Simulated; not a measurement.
# Sr_i (6-fold void) (0) in a 56-atom cell of SrAl2S4 (Cccm)

Wanted: the geometry of Sr_i (6-fold void) at charge 0 in SrAl2S4 (Cccm), and the states that it brings. We take a cell of 56 host atoms with 1 Sr put in.

Method: plane-wave PAW DFT, PBEsol and LDA; relaxation and single points of a defect supercell.

## 1. Set-up

The cell holds 57 atoms: 9 Sr, 16 Al and 32 S. Cell: a = 14.695 Å, b = 11.978 Å, c = 11.937 Å, α = 75.8°, β = 52.2°, γ = 52.0°. It derives from SrAl2S4 (space group Cccm). Nearest the centre at fractional (0.356, 0.370, 0.130): Sr57 at 0.00 Å, S49 at 2.93 Å, S33 at 2.94 Å, Sr5 at 2.97 Å, Sr8 at 2.97 Å, S37 at 3.02 Å, S54 at 3.07 Å, S51 at 3.18 Å.

The host's dielectric constants go in as inputs: (5.15, 4.65, 4.64) for the electrons alone, (9.32, 8.46, 7.92) with the ions, from a response run on this crystal (DFPT, PBEsol) at that run's own cell.

The cell's shortest repeat is 11.8 Å.

The run is spin-polarised, with the moment locked to 2 μB.

## 2. Relaxing the atoms, PBEsol

Each atom starts 0.05 Å or so off its site in a random direction. Forces are taken at one point at (¼, ¼, ¼). The moment is locked at 2 μB to get this spin state; other moments, where tried, are runs of their own.

q0_M2.relax/input.yaml

```yaml
crystal:
  lattice:
    - [0.0, 10.36681709, 10.41477452]
    - [5.91708563, 0.0, 10.41477452]
    - [5.91708563, 10.36681709, 0.0]
  atoms:
    - { symbol: Sr, position: [0.375, 0.875, 0.125] }
    - { symbol: Sr, position: [0.375, 0.875, 0.625] }
    - { symbol: Sr, position: [0.875, 0.375, 0.125] }
    - { symbol: Sr, position: [0.875, 0.375, 0.625] }
    - { symbol: Sr, position: [0.125, 0.625, 0.375] }
    - { symbol: Sr, position: [0.125, 0.625, 0.875] }
    - { symbol: Sr, position: [0.625, 0.125, 0.375] }
    - { symbol: Sr, position: [0.625, 0.125, 0.875] }
    - { symbol: Al, position: [0.11860939, 0.88139061, 0.11981368] }
    - { symbol: Al, position: [0.11860939, 0.88139061, 0.61981368] }
    - { symbol: Al, position: [0.61860939, 0.38139061, 0.11981368] }
    - { symbol: Al, position: [0.61860939, 0.38139061, 0.61981368] }
    - { symbol: Al, position: [0.38139061, 0.61860939, 0.38018632] }
    - { symbol: Al, position: [0.38139061, 0.61860939, 0.88018632] }
    - { symbol: Al, position: [0.88139061, 0.11860939, 0.38018632] }
    - { symbol: Al, position: [0.88139061, 0.11860939, 0.88018632] }
    - { symbol: Al, position: [0.36981368, 0.13018632, 0.36860939] }
    - { symbol: Al, position: [0.36981368, 0.13018632, 0.86860939] }
    - { symbol: Al, position: [0.86981368, 0.63018632, 0.36860939] }
    - { symbol: Al, position: [0.86981368, 0.63018632, 0.86860939] }
    - { symbol: Al, position: [0.13018632, 0.36981368, 0.13139061] }
    - { symbol: Al, position: [0.13018632, 0.36981368, 0.63139061] }
    - { symbol: Al, position: [0.63018632, 0.86981368, 0.13139061] }
    - { symbol: Al, position: [0.63018632, 0.86981368, 0.63139061] }
    - { symbol: S, position: [0.32363615, 0.67636385, 0.09106717] }
    - { symbol: S, position: [0.32363615, 0.67636385, 0.59106717] }
    - { symbol: S, position: [0.82363615, 0.17636385, 0.09106717] }
    - { symbol: S, position: [0.82363615, 0.17636385, 0.59106717] }
    - { symbol: S, position: [0.17636385, 0.82363615, 0.40893283] }
    - { symbol: S, position: [0.17636385, 0.82363615, 0.90893283] }
    - { symbol: S, position: [0.67636385, 0.32363615, 0.40893283] }
    - { symbol: S, position: [0.67636385, 0.32363615, 0.90893283] }
    - { symbol: S, position: [0.34106717, 0.15893283, 0.07363615] }
    - { symbol: S, position: [0.34106717, 0.15893283, 0.57363615] }
    - { symbol: S, position: [0.84106717, 0.65893283, 0.07363615] }
    - { symbol: S, position: [0.84106717, 0.65893283, 0.57363615] }
    - { symbol: S, position: [0.15893283, 0.34106717, 0.42636385] }
    - { symbol: S, position: [0.15893283, 0.34106717, 0.92636385] }
    - { symbol: S, position: [0.65893283, 0.84106717, 0.42636385] }
    - { symbol: S, position: [0.65893283, 0.84106717, 0.92636385] }
    - { symbol: S, position: [0.41743096, 0.91743096, 0.33256904] }
    - { symbol: S, position: [0.41743096, 0.91743096, 0.83256904] }
    - { symbol: S, position: [0.91743096, 0.41743096, 0.33256904] }
    - { symbol: S, position: [0.91743096, 0.41743096, 0.83256904] }
    - { symbol: S, position: [0.08256904, 0.08256904, 0.16743096] }
    - { symbol: S, position: [0.08256904, 0.08256904, 0.66743096] }
    - { symbol: S, position: [0.58256904, 0.58256904, 0.16743096] }
    - { symbol: S, position: [0.58256904, 0.58256904, 0.66743096] }
    - { symbol: S, position: [0.08256904, 0.58256904, 0.16743096] }
    - { symbol: S, position: [0.08256904, 0.58256904, 0.66743096] }
    - { symbol: S, position: [0.58256904, 0.08256904, 0.16743096] }
    - { symbol: S, position: [0.58256904, 0.08256904, 0.66743096] }
    - { symbol: S, position: [0.41743096, 0.41743096, 0.33256904] }
    - { symbol: S, position: [0.41743096, 0.41743096, 0.83256904] }
    - { symbol: S, position: [0.91743096, 0.91743096, 0.33256904] }
    - { symbol: S, position: [0.91743096, 0.91743096, 0.83256904] }
    - { symbol: Sr, position: [0.356364, 0.370336, 0.129664] }
  host:
    repeats: [1, 1, 1]
    atoms:
      - { symbol: Sr, position: [0.375, 0.875, 0.125] }
      - { symbol: Sr, position: [0.375, 0.875, 0.625] }
      # ... 54 more atoms of the perfect host
basis:
  ecutwfc: 420
  xc_grid: 2
hamiltonian:
  xc: pbesol
kpoints:
  mp_grid: { grid: [1, 1, 1], shift: [0.25, 0.25, 0.25] }
magnetization:
  spin_polarized: true
  initial_magnetization: 2
  spin_locking: { lock_magnetization: hard }
scf:
  occupations: { method: fixed }
  max_iter: 100
output:
  forces: true
  charged_corrections:
    epsilon: [5.15, 4.65, 4.64]
    static_epsilon: [9.32, 8.46, 7.92]
    defect_position: [0.356364, 0.370336, 0.129664]
relax:
  f_tol: 0.02
  max_steps: 80
  random_displacement: { amplitude: 0.05, seed: 2713 }
checkpoint:
  write: "../q0_M2.relax.run"
  compress: false
  write_wavefunctions: true
  write_every: 100000
```

Launch:

```
dft run input.yaml --threads 4 --pin off --max-ram 7536MiB --backend cpu --events-out ev --progress --plain --runs-dir out
```

Numbers of over 12 decimals in the logs are rounded to 6 here.

What it wrote:

```text
[... repeated set-up lines and file paths are left out, and long positions are rounded to six places ...]
Engine: dft, x86_64-unknown-linux-gnu
Pseudopotentials: kind: paw
Pseudopotential: Sr, paw, valence charge 10, recommended cutoff 420 eV (normal), Sr.paw
Pseudopotential: Al, paw, valence charge 3, recommended cutoff 420 eV (normal), Al.paw
Pseudopotential: S, paw, valence charge 6, recommended cutoff 420 eV (normal), S.paw
Functional definition: PBEsol
  exchange = pbesol_x
  correlation = pbesol_c
Crystal: 57 atoms, lattice volume = 1277.713 Å³
Basis set: ecut = 420 eV, 24919 PW (Γ), exchange–correlation on 200×162×160 points (8 copies of the dense FFT grid, shifted against one another)
Bands: 223, of which v1, the nominal top of the filled ones, is band 165 counted from 1 (164 counted from 0)
Symmetry: 1 space group operations
k-points: 1
Non-local potential: Sr, projectors of the file, l = 0: 3, l = 1: 2, l = 2: 2
Non-local potential: Al, projectors of the file, l = 0: 2, l = 1: 2, l = 2: 1
Non-local potential: S, projectors of the file, l = 0: 2, l = 1: 2, l = 2: 2
PAW form: soft (Blöchl's): semilocal exchange-correlation on the pseudo side does not see the compensation charge
PAW frozen core: Sr, regenerated for the run's functional, and the local potential with it (the file was generated under x = pbe(κ = 0.804, μ = 0.219515), c = pbe(β = 0.066725))
PAW frozen core: Al, regenerated for the run's functional, and the local potential with it (the file was generated under x = pbe(κ = 0.804, μ = 0.219515), c = pbe(β = 0.066725))
PAW frozen core: S, regenerated for the run's functional, and the local potential with it (the file was generated under x = pbe(κ = 0.804, μ = 0.219515), c = pbe(β = 0.066725))
PAW one-centre angular grid: Sr, 110 points (default); XC on 64 Gauss nodes
PAW one-centre angular grid: Al, 110 points (default); XC on 64 Gauss nodes
PAW one-centre angular grid: S, 110 points (default); XC on 64 Gauss nodes
Initial density: superposition of atomic densities (chi_scale 0.1, normalization cell, long waves kept (reshape's long-wave potential 0.24 eV rms))
Starting moments: Σ|m| = 2 μB on 57 of 57 sites
Initial wavefunctions: pseudopotential atomic-orbital guess
Functional: x = pbesol(κ = 0.804, μ = 0.123457), c = pbesol(β = 0.046)
SCF iter   1: F=—  HF=-68236.402780 eV  |F-HF|=—  |Δ(HF+E_count)|=         —  Δρ=2.20e-2 (↑2.20e-2 ↓1.92e-2)  dr2=6.65e1  dr2_m=1.99e-1  M=2.000 μB ∫|m|=2.012 μB  β_m=0.30  ethr=3.10e-3  ⟨swp⟩=9.0  Hψ=1978  notcnv=0  defer=108
preconditioner: auto → Resta (q_TF=auto, 2.177 Å⁻¹)  ε∞=4.1  [insulator: Δε(μ)=0.080 eV  Ē_g=9.487 eV  n_scr=192 (ndim 8)  ℏωp=16.7 eV  f_vac=0.000  ε∞_Penn≈4.1]
spin=Collinear: Resta preconditioning applied to the charge; magnetization (m = ρ↑ − ρ↓) channel mixes plain (no charge-response kernel on spin).
SCF iter   2: F=—  HF=-68225.781666 eV  |F-HF|=—  |Δ(HF+E_count)|=    1.06e1  Δρ=1.47e-2 (↑1.47e-2 ↓1.34e-2)  dr2=2.36e1  dr2_m=9.57e-2  M=2.000 μB ∫|m|=2.014 μB  β_m=0.53  ethr=3.10e-3  ⟨swp⟩=5.5  Hψ=813  notcnv=0  defer=110
SCF iter   3: F=—  HF=-68218.844275 eV  |F-HF|=—  |Δ(HF+E_count)|=    6.94e0  Δρ=4.50e-3 (↑4.50e-3 ↓4.25e-3)  dr2=1.40e0  dr2_m=2.17e-2  M=2.000 μB ∫|m|=2.062 μB  β_m=0.68  ethr=3.10e-3  ⟨swp⟩=5.5  Hψ=824  notcnv=0  defer=111
SCF iter   4: F=—  HF=-68218.583689 eV  |F-HF|=—  |Δ(HF+E_count)|=   2.61e-1  Δρ=1.34e-3 (↑1.34e-3 ↓1.24e-3)  dr2=1.04e-1  dr2_m=1.41e-3  M=2.000 μB ∫|m|=2.096 μB  β_m=0.74  ethr=4.25e-4  ⟨swp⟩=4.5  Hψ=798  notcnv=0  defer=112
SCF iter   5: F=—  HF=-68218.596592 eV  |F-HF|=—  |Δ(HF+E_count)|=   1.29e-2  Δρ=4.84e-4 (↑4.84e-4 ↓3.89e-4)  dr2=1.79e-2  dr2_m=2.49e-4  M=2.000 μB ∫|m|=2.112 μB  β_m=0.85  ethr=3.16e-5  ⟨swp⟩=4.5  Hψ=667  notcnv=0  defer=112
SCF iter   6: F=—  HF=-68218.605868 eV  |F-HF|=—  |Δ(HF+E_count)|=   9.28e-3  Δρ=3.05e-4 (↑3.05e-4 ↓1.45e-4)  dr2=7.42e-3  dr2_m=1.96e-4  M=2.000 μB ∫|m|=2.116 μB  β_m=0.92  ethr=5.43e-6  ⟨swp⟩=5.0  Hψ=535  notcnv=0  defer=112
SCF iter   7: F=—  HF=-68218.610509 eV  |F-HF|=—  |Δ(HF+E_count)|=   4.64e-3  Δρ=1.15e-4 (↑1.15e-4 ↓6.69e-5)  dr2=1.02e-3  dr2_m=2.05e-5  M=2.000 μB ∫|m|=2.117 μB  β_m=0.96  ethr=2.25e-6  ⟨swp⟩=4.0  Hψ=711  notcnv=0  defer=112
SCF iter   8: F=—  HF=-68218.611391 eV  |F-HF|=—  |Δ(HF+E_count)|=   8.82e-4  Δρ=6.11e-5 (↑6.11e-5 ↓3.30e-5)  dr2=2.26e-4  dr2_m=8.05e-6  M=2.000 μB ∫|m|=2.116 μB  β_m=0.98  ethr=3.08e-7  ⟨swp⟩=3.5  Hψ=673  notcnv=0  defer=112
SCF iter   9: F=—  HF=-68218.611516 eV  |F-HF|=—  |Δ(HF+E_count)|=   1.24e-4  Δρ=2.20e-5 (↑2.20e-5 ↓1.47e-5)  dr2=3.43e-5  dr2_m=6.41e-7  M=2.000 μB ∫|m|=2.115 μB  β_m=0.99  ethr=6.86e-8  ⟨swp⟩=3.0  Hψ=663  notcnv=0  defer=112
SCF iter  10: F=—  HF=-68218.611536 eV  |F-HF|=—  |Δ(HF+E_count)|=   2.01e-5  Δρ=1.30e-5 (↑1.30e-5 ↓6.28e-6)  dr2=1.51e-5  dr2_m=3.88e-7  M=2.000 μB ∫|m|=2.115 μB  β_m=1.00  ethr=3.03e-9  ⟨swp⟩=6.0  Hψ=1434  notcnv=0
SCF iter  11: F=-68218.611540 eV  HF=-68218.611539 eV  |F-HF|=1.43e-6  |Δ(HF+E_count)|=   2.88e-6  Δρ=3.15e-6 (↑3.15e-6 ↓2.74e-6)  dr2=1.13e-6  dr2_m=9.19e-9  M=2.000 μB ∫|m|=2.115 μB  ethr=3.03e-9  ⟨swp⟩=5.5  Hψ=1324  notcnv=0
SCF 1 converged in 11 iterations: F = -68218.611540 eV  dr2 = 1.13e-6
  greatest PAW one-centre occupation: 0.987 electrons in one spin orbital (limit 2), on the Sr atom at site 56 (counted from 0), in its partial waves of l = 0
relax step   1: F+E_penalty+E_count = -68218.61153998 eV  Δ(F+E_penalty+E_count) = +0.000e0 eV  max|allowed force component| = 2.517e0 eV/Å  Δτ_max = 0.0000 Å  (11 SCF iters, dr2 threshold 1.00e-5 eV, accepted)
[... the SCF cycles and remarks between the steps are left out from here to the last step ...]
relax step   2: F+E_penalty+E_count = -68219.94870639 eV  Δ(F+E_penalty+E_count) = -1.337e0 eV  max|allowed force component| = 1.271e0 eV/Å  Δτ_max = 0.1991 Å  (7 SCF iters, dr2 threshold 1.00e-4 eV, accepted)
relax step   3: F+E_penalty+E_count = -68220.62861652 eV  Δ(F+E_penalty+E_count) = -6.799e-1 eV  max|allowed force component| = 4.666e-1 eV/Å  Δτ_max = 0.1991 Å  (6 SCF iters, dr2 threshold 1.00e-4 eV, accepted)
relax step   4: F+E_penalty+E_count = -68220.78825669 eV  Δ(F+E_penalty+E_count) = -1.596e-1 eV  max|allowed force component| = 1.551e-1 eV/Å  Δτ_max = 0.2000 Å  (6 SCF iters, dr2 threshold 2.93e-5 eV, accepted)
relax step   5: F+E_penalty+E_count = -68220.80511864 eV  Δ(F+E_penalty+E_count) = -1.686e-2 eV  max|allowed force component| = 6.906e-2 eV/Å  Δτ_max = 0.0681 Å  (6 SCF iters, dr2 threshold 2.66e-6 eV, accepted)
relax step   6: F+E_penalty+E_count = -68220.81074443 eV  Δ(F+E_penalty+E_count) = -5.626e-3 eV  max|allowed force component| = 2.590e-2 eV/Å  Δτ_max = 0.0268 Å  (6 SCF iters, dr2 threshold 5.27e-7 eV, accepted)
SCF iter   1: F=—  HF=-68220.811130 eV  |F-HF|=—  |Δ(HF+E_count)|=         —  Δρ=2.00e-4 (↑1.91e-4 ↓2.00e-4)  dr2=2.89e-3  dr2_m=1.22e-5  M=2.000 μB ∫|m|=2.123 μB  β_m=0.30  ethr=1.00e-5  ⟨swp⟩=6.0  Hψ=1243  notcnv=0  defer=112
SCF iter   2: F=—  HF=-68220.810657 eV  |F-HF|=—  |Δ(HF+E_count)|=   4.74e-4  Δρ=1.41e-4 (↑1.33e-4 ↓1.41e-4)  dr2=1.26e-3  dr2_m=6.39e-6  M=2.000 μB ∫|m|=2.123 μB  β_m=0.60  ethr=8.76e-7  ⟨swp⟩=2.0  Hψ=472  notcnv=0  defer=112
SCF iter   3: F=—  HF=-68220.810325 eV  |F-HF|=—  |Δ(HF+E_count)|=   3.31e-4  Δρ=2.58e-5 (↑2.58e-5 ↓2.54e-5)  dr2=3.08e-5  dr2_m=2.67e-7  M=2.000 μB ∫|m|=2.123 μB  β_m=0.72  ethr=3.81e-7  ⟨swp⟩=2.0  Hψ=661  notcnv=0  defer=111
SCF iter   4: F=—  HF=-68220.811450 eV  |F-HF|=—  |Δ(HF+E_count)|=   1.12e-3  Δρ=6.00e-6 (↑5.92e-6 ↓6.00e-6)  dr2=2.28e-6  dr2_m=1.38e-8  M=2.000 μB ∫|m|=2.123 μB  β_m=0.77  ethr=9.33e-9  ⟨swp⟩=2.5  Hψ=681  notcnv=0  defer=109
SCF iter   5: F=—  HF=-68220.811451 eV  |F-HF|=—  |Δ(HF+E_count)|=   1.07e-6  Δρ=1.71e-6 (↑1.69e-6 ↓1.71e-6)  dr2=2.06e-7  dr2_m=9.94e-10  M=2.000 μB ∫|m|=2.123 μB  β_m=0.88  ethr=6.92e-10  ⟨swp⟩=2.0  Hψ=652  notcnv=0  defer=109
SCF iter   6: F=-68220.811451 eV  HF=-68220.811451 eV  |F-HF|=4.17e-8  |Δ(HF+E_count)|=   3.20e-7  Δρ=5.34e-7 (↑5.34e-7 ↓5.12e-7)  dr2=3.44e-8  dr2_m=1.30e-10  M=2.000 μB ∫|m|=2.123 μB  ethr=3.03e-11  ⟨swp⟩=4.5  Hψ=1424  notcnv=0
SCF 7 converged in 6 iterations: F = -68220.811451 eV  dr2 = 3.44e-8
relax step   7: F+E_penalty+E_count = -68220.81145112 eV  Δ(F+E_penalty+E_count) = -7.067e-4 eV  max|allowed force component| = 1.037e-2 eV/Å  Δτ_max = 0.0155 Å  (6 SCF iters, accepted)
NSCF: frozen V_eff on 1 k-points
the band table was solved once a step of the walk had ended and its energy, with any forces and stress, was formed, with the checks that follow a solve (2446 applications of the Hamiltonian). They found nothing against the state; [...]
SCF converged after 6 iterations
Stability checked in part: among states of this total moment the steps that led to this state did not find it unstable. No probe was made; neither looks for a lower state of another moment (fixed_total_moment; see scf.lower_state_search)
Magnetization: 2.0000 μB (166.0000 up, 164.0000 down)
Absolute magnetization: 2.1226 μB (∫|ρ↑−ρ↓|, with the PAW one-centre terms)
Spin contamination: 0.0030 ħ² per cell (⟨S²⟩ above its minimum at these occupations)
Per-site moments (μB) at R_I (Å): [(0.027799, 1.255026), (0.00570009, 1.267440), (0.00664562, 1.267483), [... 54 left out ...]
Free energy (F): -68220.811451 eV
Harris-Foulkes:  -68220.811451 eV  (|F-HF|=4.17e-8)
Internal energy: -68220.811451 eV  (E = F + TS)
E sigma→0 (E₀):  -68220.811451 eV
Fermi energy:    8.539729 (↑ 8.569842, ↓ 4.591017) eV
--- Per-component energies (eV) ---
  E_band       = -994.374568
  E_kinetic    = 6036.373854
  E_local      = -10711.427909  (includes V_loc(G=0)·N_el)
  E_nonlocal   = 2904.741983
  E_hartree    = 3059.062111
  E_xc         = -5275.984459
  E_vxc        = -4748.646915  (∫ρ·V_xc dr)
  E_paw        = -49771.926669  (= ΣΔE_a)
  E_vpaw       = -593.539755  (= ΣTr[D̂ρ^β])
  E_aug_tail   = -0.000000  (compensation charges beyond the density's cutoff)
  E_ewald      = -14465.148090
  E_core_change = 3.497729  (= ΣΔE_core)
  E_smearing   = -0.000000  (= −TS)
  E_closure    = -0.000000  (closes the sum)
  Σ components = -68220.811451   (vs F -68220.811451, Δ=0.00e0)
--- Forces (eV/Å), atoms counted from 1 ---
  atom   1  Sr     0.00125310     0.00201233    -0.00243507
  atom   2  Sr     0.00031764    -0.00098264    -0.00191006
  [... 2 atoms left out ...]
  atom   5  Sr    -0.00078629    -0.00380228     0.00286312
  [... 2 atoms left out ...]
  atom   8  Sr    -0.00192455     0.00258071     0.00486918
  [... 12 atoms left out ...]
  atom  21  Al    -0.00148456     0.00154236    -0.00517028
  [... 11 atoms left out ...]
  atom  33  S      0.00293472    -0.00192509    -0.00368240
  [... 3 atoms left out ...]
  atom  37  S     -0.00205389     0.00201291     0.00703475
  [... 11 atoms left out ...]
  atom  49  S     -0.00177085    -0.00432776     0.00069257
  [... 1 atom left out ...]
  atom  51  S      0.00315795     0.00404338     0.00088095
  [... 1 atom left out ...]
  atom  53  S     -0.00177059     0.00227586    -0.00217047
  atom  54  S      0.00285929    -0.00274087    -0.00265454
  [... 2 atoms left out ...]
  atom  57  Sr     0.01037545     0.00066813    -0.00096121
  max |Σ_I F_I| component: 2.74e-5 eV/Å
--- Band table (eV) ---
  k-point 0 ↑: bands = ["-28.7381", "-28.7323", "-28.6195", "-28.6041", [... 215 left out ...] "10.9715", "11.0035", "11.0231", "11.0627"]
  k-point 0 ↓: bands = ["-28.7348", "-28.7284", "-28.6023", "-28.5897", [... 215 left out ...] "11.0200", "11.0624", "11.0868", "11.1135"]
--- Relaxed structure (7 steps of the walk, 7 accepted, 0 SCFs on fresh bases) ---
  F+E_penalty+E_count = -68220.81145112 eV   max|allowed force component| = 1.037e-2 eV/Å
  atoms:
    - { symbol: Sr, position: [0.371968, 0.878291, 0.123984] }
    - { symbol: Sr, position: [0.376377, 0.873048, 0.623994] }
    [... 2 atoms left out ...]
    - { symbol: Sr, position: [0.072958, 0.676231, 0.427532] }
    [... 2 atoms left out ...]
    - { symbol: Sr, position: [0.676972, 0.074171, 0.823565] }
    [... 12 atoms left out ...]
    - { symbol: Al, position: [0.126896, 0.369257, 0.132707] }
    [... 11 atoms left out ...]
    - { symbol: S, position: [0.345568, 0.163143, 0.068329] }
    [... 3 atoms left out ...]
    - { symbol: S, position: [0.161694, 0.346957, 0.425022] }
    [... 11 atoms left out ...]
    - { symbol: S, position: [0.083169, 0.579812, 0.172546] }
    [... 1 atom left out ...]
    - { symbol: S, position: [0.578186, 0.084429, 0.166449] }
    [... 1 atom left out ...]
    - { symbol: S, position: [0.415072, 0.422373, 0.329066] }
    - { symbol: S, position: [0.421958, 0.415758, 0.835448] }
    [... 2 atoms left out ...]
    - { symbol: Sr, position: [0.374881, 0.375390, 0.125344] }
```

It took 94 s on 4 threads of Intel Xeon 6975P-C (Granite Rapids), shared host; peak memory 3.2 GiB; 6 min of CPU time.

The steps of the relaxation:

| step | energy less that of the first step (eV) | largest force component (eV/Å) |
| --- | --- | --- |
| 1 | 0.0000 | 2.5173 |
| 2 | -1.3372 | 1.2709 |
| 3 | -2.0171 | 0.4666 |
| 4 | -2.1767 | 0.1551 |
| 5 | -2.1936 | 0.0691 |
| 6 | -2.1992 | 0.0259 |
| 7 | -2.1999 | 0.0104 |

The atoms that moved most (Å, from the sites as typed, ahead of the random displacement, the mean shift of all atoms taken out):

| atom | dx | dy | dz | length |
| --- | --- | --- | --- | --- |
| Sr8 | -0.613 | 0.000 | 0.006 | 0.613 |
| Sr5 | 0.606 | 0.000 | -0.015 | 0.606 |
| Sr57 | -0.004 | 0.142 | 0.239 | 0.278 |
| S28 | -0.075 | -0.009 | 0.100 | 0.125 |
| S36 | 0.063 | -0.012 | -0.104 | 0.122 |
| S56 | -0.022 | 0.112 | 0.000 | 0.114 |
| S52 | -0.033 | -0.104 | -0.004 | 0.109 |
| S40 | -0.054 | 0.006 | -0.094 | 0.109 |

The largest force component ends at 0.0104 eV/Å, within the tolerance of 0.02 eV/Å. The energy fell by 2.20 eV, counted from the randomly displaced start.

Neighbours of Sr57 at the end:

| atom | distance (Å) |
| --- | --- |
| S54 | 3.057 |
| S53 | 3.069 |
| S51 | 3.072 |
| S49 | 3.077 |
| S33 | 3.109 |
| S32 | 3.112 |
| S25 | 3.113 |
| S37 | 3.116 |

[end of part 1 of 2]

[Logs are printed without paths, hosts, clocks, repeated set-up lines and the standing remarks that a program may print on its own settings, such as how far it seeks lower states.]

[Hosts, paths, dates, database ids (printed as entryN), source tags and the programs' standing remarks are cut or masked in the printed files.]

[A defect's name tells the site on which it was built; relaxed atoms can leave that site.]

[For some hosts the program warned that the k-mesh of the response run may be too coarse for force constants and the static dielectric constant; such warnings are not shown here.]
